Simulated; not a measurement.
## CaO (Lime, Fm-3m): modes against uniaxial strain along [110]

Wanted: the shifts of the zone-centre modes of CaO (Lime, Fm-3m) with strain.

Calculated with an electronic-structure code; DFT PBE, scalar-relativistic, plane waves, PAW; PAW set soft_1.

## 1. The structure

Symmetry: Fm-3m, No. 225, cubic system. Conventional cell: a = 4.813 Å, b = 4.813 Å, c = 4.813 Å, α = 90.00°, β = 90.00°, γ = 90.00°. O has 6 Ca at 2.41 Å nearest. Nearest to Ca lie 6 O at 2.41 Å. Farther neighbours and most contacts between anions are not listed.

## 2. Bringing the structure to rest

The cell and atoms are relaxed, since residual forces and stress would shift the frequencies.

input.yaml

```yaml
crystal:
  lattice:
    - [0.0, 2.4065, 2.4065]
    - [2.4065, 0.0, 2.4065]
    - [2.4065, 2.4065, 0.0]
  atoms:
    - { symbol: O, position: [0.5, 0.5, 0.5] }
    - { symbol: Ca, position: [0.0, 0.0, 0.0] }
kpoints:
  mp_grid: { grid: [8, 8, 8] }
hamiltonian:
  xc: pbe
  pseudopotentials: { kind: paw, paw: { folder: soft_1 } }
scf:
  occupations: { method: gaussian, width: 0.02 }
output:
  forces: true
  stress: true
  eigenvalues: true
  write_density: true
  write_potential: true
  elf: true
  volumetric_format: npy
relax:
  adjacent_minimum: "off"
  f_tol: 0.005
  max_steps: 80
  cell: { stress_tol: 0.05 }
```

Launch:

```console
$ dft run input.yaml --threads 4 --pin off --max-ram 10240MiB --backend cpu --events-out ev --progress --plain --runs-dir out
```

Numbers of over 12 decimals in the logs are rounded to 6 here.

Log:

```text
Engine: dft, aarch64-unknown-linux-gnu
Pseudopotentials: kind: paw
Pseudopotential: O, paw, valence charge 6, recommended cutoff 420 eV (normal), soft_1/O.paw
Pseudopotential: Ca, paw, valence charge 10, recommended cutoff 420 eV (normal), soft_1/Ca.paw
Functional definition: PBE
  parameter kappa = 0.804
  parameter beta = 0.066725
  exchange = pbe_x(kappa = kappa, mu = beta*pi^2/3)
  correlation = pbe_c(beta = beta)
Crystal: 2 atoms, lattice volume = 27.873 Å³
Basis set: ecut = 420 eV, 537 PW (Γ), exchange–correlation on 48×48×48 points (8 copies of the dense FFT grid, shifted against one another)
Bands: 12, of which v1, the nominal top of the filled ones, is band 8 counted from 1 (7 counted from 0)
Symmetry: 48 space group operations
Space group: Fm-3m (ITA 225), of the structure as read, at distance tolerance 3.0e-5 Å
k-points: 29 of 512
Non-local potential: O, projectors of the file, l = 0: 2, l = 1: 2, l = 2: 1
Non-local potential: Ca, projectors of the file, l = 0: 3, l = 1: 2, l = 2: 2
PAW form: soft (Blöchl's): semilocal exchange-correlation on the pseudo side does not see the compensation charge
PAW one-centre angular grid: O, 110 points (default); XC on 64 Gauss nodes
PAW one-centre angular grid: Ca, 110 points (default); XC on 64 Gauss nodes
Initial density: superposition of atomic densities (chi_scale 0.1, normalization cell, long waves kept (reshape's long-wave potential 0.00 eV rms))
Initial wavefunctions: pseudopotential atomic-orbital guess
Functional: x = pbe(κ = 0.804, μ = 0.219515), c = pbe(β = 0.066725)
SCF iter   1: F=—  HF=-2388.328897 eV  |F-HF|=—  |Δ(HF+E_count)|=         —  Δρ=1.02e-1  dr2=2.66e0  ethr=3.10e-3  ⟨swp⟩=7.3  Hψ=2436  notcnv=0
preconditioner: auto → none  [insulator: Δε(μ)=1.981 eV  Ē_g=17.581 eV  σ=0.020 eV  W_gap=1.00  n_scr=8 (ndim 8)  ℏωp=26.3 eV  f_vac=0.000  D(μ)=0.00/eV (n_scr^D=0)  ε∞_Penn≈3.2]
SCF iter   2: F=—  HF=-2387.691540 eV  |F-HF|=—  |Δ(HF+E_count)|=   6.37e-1  Δρ=2.12e-2  dr2=1.23e-1  ethr=3.10e-3  ⟨swp⟩=2.7  Hψ=957  notcnv=0
SCF iter   3: F=—  HF=-2387.710838 eV  |F-HF|=—  |Δ(HF+E_count)|=   1.93e-2  Δρ=1.03e-2  dr2=2.61e-2  ethr=7.68e-4  ⟨swp⟩=2.0  Hψ=448  notcnv=0
SCF iter   4: F=—  HF=-2387.727382 eV  |F-HF|=—  |Δ(HF+E_count)|=   1.65e-2  Δρ=7.56e-4  dr2=1.40e-4  ethr=1.63e-4  ⟨swp⟩=2.0  Hψ=552  notcnv=0
SCF iter   5: F=—  HF=-2387.727489 eV  |F-HF|=—  |Δ(HF+E_count)|=   1.07e-4  Δρ=1.79e-4  dr2=4.27e-6  ethr=8.73e-7  ⟨swp⟩=2.1  Hψ=695  notcnv=0
SCF iter   6: F=—  HF=-2387.727508 eV  |F-HF|=—  |Δ(HF+E_count)|=   1.88e-5  Δρ=2.62e-5  dr2=1.20e-7  ethr=2.67e-8  ⟨swp⟩=2.6  Hψ=545  notcnv=0
SCF iter   7: F=-2387.727508 eV  HF=-2387.727508 eV  |F-HF|=3.44e-10  |Δ(HF+E_count)|=   2.20e-8  Δρ=9.68e-7  dr2=1.34e-10  ethr=6.25e-10  ⟨swp⟩=7.9  Hψ=2169  notcnv=0
SCF 1 converged in 7 iterations: F = -2387.727508 eV  dr2 = 1.34e-10
  greatest PAW one-centre occupation: 0.995 electrons in one spin orbital (limit 2), on the Ca atom at site 1 (counted from 0), in its partial waves of l = 0
relax step   1: F+E_penalty+E_count = -2387.72750798 eV  Δ(F+E_penalty+E_count) = +0.000e0 eV  max|allowed force component| = 5.259e-29 eV/Å  Δτ_max = 0.0000 Å  P = +1.191 GPa  Ω = 27.873 Å³  (7 SCF iters, dr2 threshold 1.00e-7 eV, accepted)
Crystal: 2 atoms, lattice volume = 28.231 Å³
Initial density: handed on by an earlier stage of this run
Initial wavefunctions: those handed on with the density
iter 1 solved again at ethr=6.37e-7 eV; its pass at ethr=3.10e-3 eV (dr2=1.02e-4 eV) is discarded
SCF iter   1: F=—  HF=-2387.728049 eV  |F-HF|=—  |Δ(HF+E_count)|=         —  Δρ=6.18e-4  dr2=9.17e-5  ethr=6.37e-7  ⟨swp⟩=2.0  Hψ=2496  notcnv=0
preconditioner: auto → none  [insulator: Δε(μ)=3.664 eV  Ē_g=18.048 eV  σ=0.020 eV  W_gap=1.00  n_scr=8 (ndim 8)  ℏωp=26.1 eV  f_vac=0.000  D(μ)=0.00/eV (n_scr^D=0)  ε∞_Penn≈3.1]
SCF iter   2: F=—  HF=-2387.728066 eV  |F-HF|=—  |Δ(HF+E_count)|=   1.71e-5  Δρ=2.47e-4  dr2=1.27e-5  ethr=5.73e-7  ⟨swp⟩=2.3  Hψ=574  notcnv=0
SCF iter   3: F=—  HF=-2387.728076 eV  |F-HF|=—  |Δ(HF+E_count)|=   1.01e-5  Δρ=1.33e-4  dr2=4.37e-6  ethr=7.94e-8  ⟨swp⟩=2.9  Hψ=575  notcnv=0
SCF iter   4: F=—  HF=-2387.728077 eV  |F-HF|=—  |Δ(HF+E_count)|=   8.07e-7  Δρ=9.57e-5  dr2=1.97e-6  ethr=2.73e-8  ⟨swp⟩=2.0  Hψ=464  notcnv=0
SCF iter   5: F=—  HF=-2387.728077 eV  |F-HF|=—  |Δ(HF+E_count)|=   1.98e-7  Δρ=3.57e-5  dr2=2.65e-7  ethr=1.23e-8  ⟨swp⟩=1.9  Hψ=391  notcnv=0
SCF iter   6: F=-2387.728077 eV  HF=-2387.728077 eV  |F-HF|=6.95e-9  |Δ(HF+E_count)|=   1.03e-8  Δρ=6.96e-6  dr2=9.98e-9  ethr=1.25e-9  ⟨swp⟩=7.2  Hψ=1670  notcnv=0
SCF 2 converged in 6 iterations: F = -2387.728077 eV  dr2 = 9.98e-9
relax step   2: F+E_penalty+E_count = -2387.72807672 eV  Δ(F+E_penalty+E_count) = -5.687e-4 eV  max|allowed force component| = 4.848e-30 eV/Å  Δτ_max = 0.0000 Å  P = -0.222 GPa  Ω = 28.231 Å³  energy of the carried Pulay correction = -4.983e-4 eV  (6 SCF iters, dr2 threshold 2.00e-7 eV, accepted)
Crystal: 2 atoms, lattice volume = 28.175 Å³
iter 1 solved again at ethr=1.54e-8 eV; its pass at ethr=3.10e-3 eV (dr2=2.47e-6 eV) is discarded
SCF iter   1: F=—  HF=-2387.728175 eV  |F-HF|=—  |Δ(HF+E_count)|=         —  Δρ=9.91e-5  dr2=2.25e-6  ethr=1.54e-8  ⟨swp⟩=2.0  Hψ=2415  notcnv=0
preconditioner: auto → none  [insulator: Δε(μ)=3.657 eV  Ē_g=18.054 eV  σ=0.020 eV  W_gap=1.00  n_scr=8 (ndim 8)  ℏωp=26.2 eV  f_vac=0.000  D(μ)=0.00/eV (n_scr^D=0)  ε∞_Penn≈3.1]
SCF iter   2: F=—  HF=-2387.728195 eV  |F-HF|=—  |Δ(HF+E_count)|=   2.02e-5  Δρ=3.79e-5  dr2=3.08e-7  ethr=1.41e-8  ⟨swp⟩=2.0  Hψ=543  notcnv=0
SCF iter   3: F=—  HF=-2387.728195 eV  |F-HF|=—  |Δ(HF+E_count)|=   2.34e-7  Δρ=2.83e-5  dr2=1.96e-7  ethr=7.70e-10  ⟨swp⟩=8.5  Hψ=2245  notcnv=0
SCF iter   4: F=-2387.728195 eV  HF=-2387.728195 eV  |F-HF|=4.18e-9  |Δ(HF+E_count)|=   1.01e-8  Δρ=1.06e-5  dr2=2.01e-8  ethr=7.70e-10  ⟨swp⟩=5.0  Hψ=1816  notcnv=0
SCF 3 converged in 4 iterations: F = -2387.728195 eV  dr2 = 2.01e-8
relax step   3: F+E_penalty+E_count = -2387.72819531 eV  Δ(F+E_penalty+E_count) = -1.186e-4 eV  max|allowed force component| = 5.325e-30 eV/Å  Δτ_max = 0.0000 Å  P = -0.003 GPa  Ω = 28.175 Å³  energy of the carried Pulay correction = -4.196e-4 eV  (4 SCF iters, dr2 threshold 1.23e-7 eV, accepted)
Initial wavefunctions: pseudopotential atomic-orbital guess (no wavefunctions were taken with the density)
iter 1 solved again at ethr=3.31e-6 eV; its pass at ethr=3.10e-3 eV (dr2=5.30e-4 eV) is discarded
SCF iter   1: F=—  HF=-2387.728532 eV  |F-HF|=—  |Δ(HF+E_count)|=         —  Δρ=8.86e-5  dr2=1.16e-7  ethr=3.31e-6  ⟨swp⟩=2.5  Hψ=3232  notcnv=0
eigensolver tolerance schedule: the retry pair's looser diagonalisation over-reported the residual by 4585.36 of it (diagonalisation noise at an unbounded share of the residual, at the tolerance the schedule requests for it); recorded, not acted on — ethr = c·dr2/N_el stays at c = 1.0e-1
SCF iter   2: F=—  HF=-2387.728570 eV  |F-HF|=—  |Δ(HF+E_count)|=   3.73e-5  Δρ=4.38e-5  dr2=3.09e-8  ethr=7.22e-10  ⟨swp⟩=2.1  Hψ=585  notcnv=0
SCF iter   3: F=—  HF=-2387.728575 eV  |F-HF|=—  |Δ(HF+E_count)|=   5.42e-6  Δρ=1.33e-5  dr2=3.85e-8  ethr=1.93e-10  ⟨swp⟩=2.0  Hψ=449  notcnv=0
SCF iter   4: F=—  HF=-2387.728575 eV  |F-HF|=—  |Δ(HF+E_count)|=   4.15e-8  Δρ=2.12e-6  dr2=4.64e-10  ethr=1.93e-10  ⟨swp⟩=2.0  Hψ=451  notcnv=0
SCF iter   5: F=-2387.728575 eV  HF=-2387.728575 eV  |F-HF|=3.18e-11  |Δ(HF+E_count)|=   3.24e-9  Δρ=3.14e-7  dr2=1.89e-11  ethr=1.00e-12  ⟨swp⟩=4.0  Hψ=1463  notcnv=0
SCF 4 converged in 5 iterations: F = -2387.728575 eV  dr2 = 1.89e-11
relax step   4: F+E_penalty+E_count = -2387.72857507 eV  Δ(F+E_penalty+E_count) = -3.798e-4 eV  max|allowed force component| = 7.954e-30 eV/Å  Δτ_max = 0.0000 Å  P = +0.029 GPa  Ω = 28.175 Å³  stress off target by 2.94e-2 GPa  SCF on the basis re-selected at this cell (its energy is not comparable with the rows above)  (5 SCF iters)
basis re-selected at this cell: Δ(F+E_penalty+E_count) = -3.798e-4 eV, ΔP = +0.032 GPa vs the last step (what re-selecting the basis moved, of the pressure what is left beyond the Pulay correction that the steps carried, after the strain that the cell walked since its last selection, with what the two solves' SCF thresholds leave and, on support functions, any second-order correction that the steps lacked; it is no m [...]
SCF converged after 5 iterations
Free energy (F): -2387.728575 eV
Harris-Foulkes:  -2387.728575 eV  (|F-HF|=3.18e-11)
Internal energy: -2387.728575 eV  (E = F + TS)
E sigma→0 (E₀):  -2387.728575 eV
Fermi energy:    9.368235 eV
--- Per-component energies (eV) ---
  E_band       = -103.792184
  E_kinetic    = 425.015121
  E_local      = -899.688057  (includes V_loc(G=0)·N_el)
  E_nonlocal   = 142.388532
  E_hartree    = 298.218002
  E_xc         = -201.630066
  E_vxc        = -252.961134  (∫ρ·V_xc dr)
  E_paw        = -1027.689146  (= ΣΔE_a)
  E_vpaw       = -114.983354  (= ΣTr[D̂ρ^β])
  E_aug_tail   = 0.000746  (compensation charges beyond the density's cutoff)
  E_ewald      = -1124.343707
  E_smearing   = -0.000000  (= −TS)
  E_closure    = -0.000000  (closes the sum)
  Σ components = -2387.728575   (vs F -2387.728575, Δ=0.00e0)
--- Forces (eV/Å), atoms counted from 1 ---
  atom   1  O      0.00000000    -0.00000000    -0.00000000
  atom   2  Ca    -0.00000000     0.00000000     0.00000000
  max |Σ_I F_I| component: 1.46e-29 eV/Å
--- Stress (GPa, compression-positive) ---
        0.029369      -0.000000      -0.000000
       -0.000000       0.029369      -0.000000
       -0.000000      -0.000000       0.029369
  P = ⅓ Tr σ = 0.0294 GPa (0.294 kbar)
--- Band table (eV; the first three rows and the last of 29) ---
  k-point 0: bands = [... 4 lower, -7.9482, 7.5395, 7.5395, 7.5395, 12.1495, 13.7393, 13.7393, 13.7393]
  k-point 1: bands = [... 4 lower, -7.7438, 7.0123, 7.3363, 7.3363, 12.8292, 13.6973, 13.9970, 13.9970]
  k-point 2: bands = [... 4 lower, -7.3222, 6.0294, 6.8997, 6.8997, 13.7550, 14.2812, 14.6727, 14.6727]
  k-point 28: bands = [... 4 lower, -7.3556, 6.2835, 6.4840, 6.4840, 13.8148, 13.8148, 15.8252, 16.9768]
--- Relaxed structure (3 steps of the walk, 3 accepted, 1 SCFs on fresh bases) ---
  F+E_penalty+E_count = -2387.72857507 eV   max|allowed force component| = 7.954e-30 eV/Å   (the final SCF, on the basis selected at the relaxed cell)
  cell:  # Å, volume = 28.1745 Å³
    - [0, 2.415139, 2.415139]
    - [2.415139, 0, 2.415139]
    - [2.415139, 2.415139, 0]
  atoms:
    - { symbol: O, position: [0.5, 0.5, 0.5] }
    - { symbol: Ca, position: [0, 0, 0] }
```

It took 1.3 s on 4 threads of Arm Neoverse V1, shared host; peak memory 0.28 GiB; 3.9 s of CPU time.

The steps of the relaxation:

| step | energy less that of the first step (eV) | largest force component (eV/Å) | pressure (GPa) | volume (Å³) |
| --- | --- | --- | --- | --- |
| 1 | 0.0000 | 0.0000 | 1.19 | 27.87 |
| 2 | -0.0006 | 0.0000 | -0.22 | 28.23 |
| 3 | -0.0007 | 0.0000 | 0.00 | 28.17 |
| 4* | -0.0011 | 0.0000 | 0.03 | 28.17 |

Relaxation steps marked * repeat the geometry before them on a plane-wave basis chosen anew for their cell, so energy and pressure can jump there.

Forces are held to the 48 operations that the run works with; a distortion that breaks them can't arise in this run.

| conventional cell, symmetrised | before | after | change |
| --- | --- | --- | --- |
| a (Å) | 4.813 | 4.830 | +0.4 % |
| b (Å) | 4.813 | 4.830 | +0.4 % |
| c (Å) | 4.813 | 4.830 | +0.4 % |
| volume (Å³/atom) | 13.94 | 14.09 | +1.1 % |

Final coordinates:

```xyz
2
Lattice="0.0000 2.4151 2.4151 2.4151 0.0000 2.4151 2.4151 2.4151 0.0000" Properties=species:S:1:pos:R:3 pbc="T T T"
O     2.4151    2.4151    2.4151
Ca    0.0000    0.0000    0.0000
```

Numbers from this step:

```yaml
pressure: 0.02937 GPa
gap_on_the_k_mesh: 3.658 eV
volume_per_atom: 14.09 Å³
```

Electrostatic potential energy in the ac plane of the conventional cell at fractional y = 0.000, with atoms of O and Ca within 0.2 Å of it. With pseudopotentials it is smooth inside the atoms' cores, unlike the true potential.

Ten even steps from '0' (-56 eV) to '9' (11 eV), each cell a mean:
```
02699743599840
35899976899874
88999999999988
99999999999999
89999866789999
47998521479985
24898300169963
35998400269974
68998743589997
99999888899999
99999999999999
67899998999986
14799854799852
01699632489830
```
Columns run along a (4.8 Å; values clipped at the 3rd and 97th percentile), rows up along c (4.8 Å), edges of the conventional cell, whose origin can differ from the input's. Atoms in or near the plane, at fractional coordinates: O at (0.50, 0.00), O at (0.00, 0.50), Ca at (0.00, 0.00), Ca at (0.50, 0.50).

Valence density in the ac plane of the conventional cell at fractional y = 0.000, with atoms of O and Ca within 0.2 Å of it. It is the smooth field of the valence electrons, not physical close to the nuclei.

Values in e/Å³, 14 rows by 14 columns, each cell a mean:
```
5.7 3.6 1.1 0.3 0.4 1.6 4.8 6.0 2.9 0.8 0.3 0.5 2.3 5.0
2.7 1.6 0.5 0.2 0.2 0.7 1.6 2.0 1.1 0.4 0.2 0.2 0.9 2.3
0.6 0.4 0.1 0.1 0.1 0.2 0.4 0.5 0.3 0.2 0.1 0.1 0.2 0.5
0.3 0.2 0.1 0.1 0.1 0.2 0.3 0.3 0.2 0.1 0.1 0.1 0.2 0.3
0.9 0.6 0.2 0.1 0.1 0.5 1.1 1.3 0.7 0.2 0.1 0.2 0.4 0.8
3.6 1.8 0.6 0.2 0.4 1.6 3.6 4.2 2.5 0.7 0.2 0.3 1.1 2.9
7.5 3.6 0.9 0.3 0.6 2.7 5.7 6.4 4.2 1.3 0.3 0.5 2.0 6.0
6.0 2.9 0.8 0.3 0.5 2.3 5.0 5.7 3.6 1.1 0.3 0.4 1.6 4.8
2.0 1.1 0.4 0.2 0.2 0.9 2.3 2.7 1.6 0.5 0.2 0.2 0.7 1.6
0.5 0.3 0.2 0.1 0.1 0.2 0.5 0.6 0.4 0.1 0.1 0.1 0.2 0.4
0.3 0.2 0.1 0.1 0.1 0.2 0.3 0.3 0.2 0.1 0.1 0.1 0.2 0.3
1.3 0.7 0.2 0.1 0.2 0.4 0.8 0.9 0.6 0.2 0.1 0.1 0.5 1.1
4.2 2.5 0.7 0.2 0.3 1.1 2.9 3.6 1.8 0.6 0.2 0.4 1.6 3.6
6.4 4.2 1.3 0.3 0.5 2.0 6.0 7.5 3.6 0.9 0.3 0.6 2.7 5.7
```
Columns run along a (4.8 Å), rows up along c (4.8 Å), edges of the conventional cell, whose origin can differ from the input's. Atoms in or near the plane, at fractional coordinates: O at (0.50, 0.00), O at (0.00, 0.50), Ca at (0.00, 0.00), Ca at (0.50, 0.50).

ELF in the ac plane of the conventional cell at fractional y = 0.000, with atoms of O and Ca within 0.2 Å of it. It is the smooth field of the valence electrons, not physical close to the nuclei.

Values, 14 rows by 14 columns, each cell a mean:
```
0.81 0.84 0.60 0.16 0.50 0.79 0.67 0.60 0.78 0.70 0.24 0.35 0.79 0.83
0.82 0.73 0.36 0.10 0.41 0.73 0.79 0.79 0.78 0.60 0.19 0.18 0.60 0.79
0.39 0.26 0.08 0.06 0.22 0.41 0.50 0.51 0.46 0.31 0.10 0.05 0.18 0.35
0.25 0.22 0.15 0.07 0.06 0.10 0.16 0.19 0.13 0.07 0.05 0.10 0.19 0.24
0.71 0.66 0.48 0.15 0.08 0.36 0.60 0.65 0.50 0.20 0.07 0.31 0.60 0.70
0.74 0.79 0.66 0.22 0.26 0.73 0.84 0.84 0.81 0.50 0.13 0.46 0.78 0.78
0.45 0.74 0.71 0.25 0.39 0.82 0.81 0.78 0.84 0.65 0.19 0.51 0.79 0.60
0.60 0.78 0.70 0.24 0.35 0.79 0.83 0.81 0.84 0.60 0.16 0.50 0.79 0.67
0.79 0.78 0.60 0.19 0.18 0.60 0.79 0.82 0.73 0.36 0.10 0.41 0.73 0.79
0.51 0.46 0.31 0.10 0.05 0.18 0.35 0.39 0.26 0.08 0.06 0.22 0.41 0.50
0.19 0.13 0.07 0.05 0.10 0.19 0.24 0.25 0.22 0.15 0.07 0.06 0.10 0.16
0.65 0.50 0.20 0.07 0.31 0.60 0.70 0.71 0.66 0.48 0.15 0.08 0.36 0.60
0.84 0.81 0.50 0.13 0.46 0.78 0.78 0.74 0.79 0.66 0.22 0.26 0.73 0.84
0.78 0.84 0.65 0.19 0.51 0.79 0.60 0.45 0.74 0.71 0.25 0.39 0.82 0.81
```
Columns run along a (4.8 Å), rows up along c (4.8 Å), edges of the conventional cell, whose origin can differ from the input's. Atoms in or near the plane, at fractional coordinates: O at (0.50, 0.00), O at (0.00, 0.50), Ca at (0.00, 0.00), Ca at (0.50, 0.50).

In this step the volume went from 13.94 to 14.09 Å³/atom.

[end of part 1 of 3]

[Logs are printed without paths, hosts, clocks, repeated set-up lines and the standing remarks that a program may print on its own settings, such as how far it seeks lower states.]

[Hosts, paths, dates, database ids (printed as entryN), source tags and the programs' standing remarks are cut or masked in the printed files.]
